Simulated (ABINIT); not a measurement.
# In2S3 (R-3c): a self-consistent loop beyond G0W0, cycle by cycle, part 4 of 4

Wanted: G0W0 and self-consistent gaps of In2S3 (R-3c), with the cost of the cycles.

ABINIT 10.8.3; PBEsol and many-body steps on it, plane waves. Known limits of the many-body steps: not at the basis limit; mesh may overstate the screening; no spin-orbit coupling; coarse k mesh.

So far. Step 20 (QSGW, cycle 6): Against the cycle before, the gap moves by −0.019 eV.

## 22. Screening, 2×2×2 mesh, 185 bands, screening to 87.1 eV

This step: RPA screening on PBEsol from quasiparticle energies and orbitals, plane waves, norm-conserving pseudopotentials.

The input, run.abi:

```
acell 3*1.0 Angstrom
rprim 
  3.280500000020 1.893997558088 5.856666666700
  -3.280500000020 1.893997558088 5.856666666700
  0.000000000000 -3.787995116177 5.856666666700
ntypat 2
znucl 49 16
natom 10
typat 1 1 1 1 2 2 2 2 2 2
xred 
  0.355000000000 0.355000000000 0.355000000000
  0.145000000000 0.145000000000 0.145000000000
  0.645000000000 0.645000000000 0.645000000000
  0.855000000000 0.855000000000 0.855000000000
  0.560000000000 0.940000000000 0.250000000000
  0.250000000000 0.560000000000 0.940000000000
  0.940000000000 0.250000000000 0.560000000000
  0.440000000000 0.060000000000 0.750000000000
  0.750000000000 0.440000000000 0.060000000000
  0.060000000000 0.750000000000 0.440000000000
pp_dirpath "pseudos"
pseudos "In.upf, S.upf"
ecut 33
ngkpt 2 2 2
nshiftk 1
shiftk 0 0 0
kptopt 1
chksymbreak 0
istwfk *1
occopt 1
irdwfk 1
optdriver 3
nband 185
ecuteps 3.2
inclvkb 2
awtr 1
symchi 1
irdqps 1
gwcalctyp 28
nqptdm 3
qptdm 
  0.5000000000 0.0000000000 0.0000000000
  0.5000000000 0.5000000000 0.0000000000
  0.5000000000 0.5000000000 0.5000000000
indata_prefix "in"
outdata_prefix "out"
tmpdata_prefix "tmp"
```

The input, mrgscr.stdin:

```
2
merged
q0_SCR
out_SCR
1
```

Run with:

```
OMP_NUM_THREADS=1 mpirun -n 8 abinit run.abi > log; mrgscr < mrgscr.stdin
```

Numbers of over 12 decimals in the logs are rounded to 6 here.

What it wrote:

```text
.Version 10.8.3 of ABINIT. v10.8.2 released Aug 2026.

 Symmetries : space group R-3 c (#167); Bravais hR (rhombohedral)
[... echo of the input left out ...]
== DATASET  1 ==================================================================
-   mpi_nproc: 8, omp_nthreads: 1 (-1 if OMP is not activated)

--- !DatasetInfo
iteration_state: {dtset: 1, }
dimensions: {natom: 10, nkpt: 4, mband: 185, nsppol: 1, nspinor: 1, nspden: 1, mpw: 13350, }
cutoff_energies: {ecut:  33.0, pawecutdg:  -1.0, }
[...]
q-point number  1        q = ( 0.500000, 0.000000, 0.000000) [r.l.u.]
--------------------------------------------------------------------------------
[... chi0 elements left out ...]
  Average fulfillment of the sum rule on Im[epsilon] for q-point    2 :     43.05  [%]

--------------------------------------------------------------------------------
  q-point number  2        q = ( 0.500000, 0.500000, 0.000000) [r.l.u.]
--------------------------------------------------------------------------------
[... chi0 elements left out ...]
  Average fulfillment of the sum rule on Im[epsilon] for q-point    3 :     42.47  [%]

 [... 1 further q-points ...]
```

Elapsed: 65 s, on 8 MPI ranks of Arm Neoverse N1, shared host; peak memory 5.3 GiB.

Numbers from this step:

```
plasma frequency                    : 27.53 eV
plane waves in the screening matrix : 405
```

This screening reads the quasiparticle levels of the cycle before.

## 23. QSGW, cycle 7

This step: QSGW on PBEsol, plane waves, norm-conserving pseudopotentials.

run.abi, as its differences from that of step 22:

```diff
@@ -31,12 +31,10 @@
 irdwfk 1
-optdriver 3
+optdriver 4
 nband 185
-ecuteps 3.2
-inclvkb 2
-awtr 1
-symchi 1
-irdqps 1
 gwcalctyp 28
-nqptdm 3
-qptdm 
+ecutsigx 33
+symsigma 0
+nkptgw 4
+kptgw 
+  0.0000000000 0.0000000000 0.0000000000
   0.5000000000 0.0000000000 0.0000000000
@@ -44,2 +42,12 @@
   0.5000000000 0.5000000000 0.5000000000
+bdgw 
+  43 70
+  43 70
+  43 70
+  43 70
+ecuteps 3.2
+irdscr 1
+ppmodel 1
+irdqps 1
+rhoqpmix 0.3
 indata_prefix "in"
```

Run with:

```
OMP_NUM_THREADS=1 mpirun -n 8 abinit run.abi > log
```

What it wrote:

```text
.Version 10.8.3 of ABINIT. v10.8.2 released Aug 2026.

 Symmetries : space group R-3 c (#167); Bravais hR (rhombohedral)
[... echo of the input left out ...]
== DATASET  1 ==================================================================
-   mpi_nproc: 8, omp_nthreads: 1 (-1 if OMP is not activated)

--- !DatasetInfo
iteration_state: {dtset: 1, }
dimensions: {natom: 10, nkpt: 4, mband: 185, nsppol: 1, nspinor: 1, nspden: 1, mpw: 13350, }
cutoff_energies: {ecut:  33.0, pawecutdg:  -1.0, }
[...]
.  kptgw no:  2; Maximum DeltaE = (   0.000   0.000) for band index:  8
.  kptgw no:  3; Maximum DeltaE = (   0.006   0.000) for band index:  1
.  kptgw no:  4; Maximum DeltaE = (   0.005   0.000) for band index:  1

== END DATASET(S) ==============================================================
================================================================================

 -outvars: echo values of variables after computation  --------
           etotal      0.0000000000E+00
            nband         185
             nkpt           4
          spgroup         167
 [... the other variables as echoed above ...]

 Calculation completed.
```

Run time: 4.5 min. Hardware: 8 MPI ranks; peak memory 9.1 GiB; 36 min of CPU time.

Numbers from this step:

| Property | Result |
| --- | --- |
| quasiparticle gap on the mesh | 1.855 eV |
| gap of the density functional on the mesh | 0.6218 eV |
| k of the valence top | 0.5, 0, 0 |
| k of the conduction bottom | 0, 0, 0 |
| least direct quasiparticle gap on the computed points | 1.941 eV |

Against the cycle before, the gap moves by −0.010 eV.

## 24. The runs together

Times are wall times on 8 MPI ranks of Arm Neoverse N1, shared host, good to a factor of about two. A run's time includes the screening step that it read.

```tsv
run	mesh	bands	screening cutoff (eV)	DFT gap (eV)	gap on the mesh (eV)	direct (eV)	ε∞ used	time
G0W0	2×2×2	185	87.1	0.622	1.633	1.720	41.32	4.4 min
QSGW, cycle 1	2×2×2	185	87.1	0.622	1.872	1.959	41.32	9.3 min
QSGW, cycle 2	2×2×2	185	87.1	0.622	2.007	2.096	20.83	8.4 min
QSGW, cycle 3	2×2×2	185	87.1	0.622	1.971	2.060	19.86	8.9 min
QSGW, cycle 4	2×2×2	185	87.1	0.622	1.919	2.006	20.06	8.6 min
QSGW, cycle 5	2×2×2	185	87.1	0.622	1.884	1.971	20.40	8.5 min
QSGW, cycle 6	2×2×2	185	87.1	0.622	1.865	1.951	20.63	7.7 min
QSGW, cycle 7	2×2×2	185	87.1	0.622	1.855	1.941	20.77	8 min
```

## 25. Outcome

```yaml
g0w0: 1.633 eV
qsgw_cycle_1: 1.872 eV
qsgw_cycle_2: 2.007 eV
qsgw_cycle_3: 1.971 eV
qsgw_cycle_4: 1.919 eV
qsgw_cycle_5: 1.884 eV
qsgw_cycle_6: 1.865 eV
qsgw_cycle_7: 1.855 eV
known_limits: not at the basis limit; mesh may overstate the screening; no spin-orbit coupling; coarse k mesh
```

In words: Only the bands that the input lists are updated; the others, empty or deep, keep the functional's energies or take a rigid shift. QSGW ends at 1.86 eV, +0.22 eV from G0W0, after 7 cycles that took 55 min beside the first screening; the last moved the gap by 0.010 eV. Bands and cutoff are finite, so the gap is not at the basis limit. The miss can reach some tenths of an eV and take either sign; the mesh is an error of its own. A denser mesh or path gives a starting gap of 0.47 eV: the GW mesh misses a band edge, so its gaps are not the fundamental one. The 2×2×2 mesh is coarse for this cell, which bears on the long-range parts of exchange and screening. For the PBEsol start: The RPA ε∞ on this mesh reaches over 25; with a narrow direct gap a coarse mesh can overstate it, and the correction is then too small. In the updated screening the q = 0 part is built from Kohn-Sham bands under a rigid shift, the other q from the quasiparticle levels. The many-body steps are scalar-relativistic: spin-orbit coupling is not in them.

[Paths, hosts, dates, memory and timing lines, banners, echoed tables and standing remarks are left out of the program output.]

[Logs are printed without paths, hosts, clocks, repeated set-up lines and the standing remarks that a program may print on its own settings, such as how far it seeks lower states.]

[Runs of the session that timed out or met a known fault of the program may be left out.]

[Hosts, paths, dates, database ids (printed as entryN), source tags and the programs' standing remarks are cut or masked in the printed files.]

[G0W0 gaps are taken among the corrected bands and points alone; a level outside them can change the order at an edge.]

[Where the unnamed code stands beside ABINIT at settings called matched, ABINIT's density can come from a denser mesh and the files from another edition; pairs whose starting gaps differed by over 0.03 eV were left out, so agreement reads better than it is.]
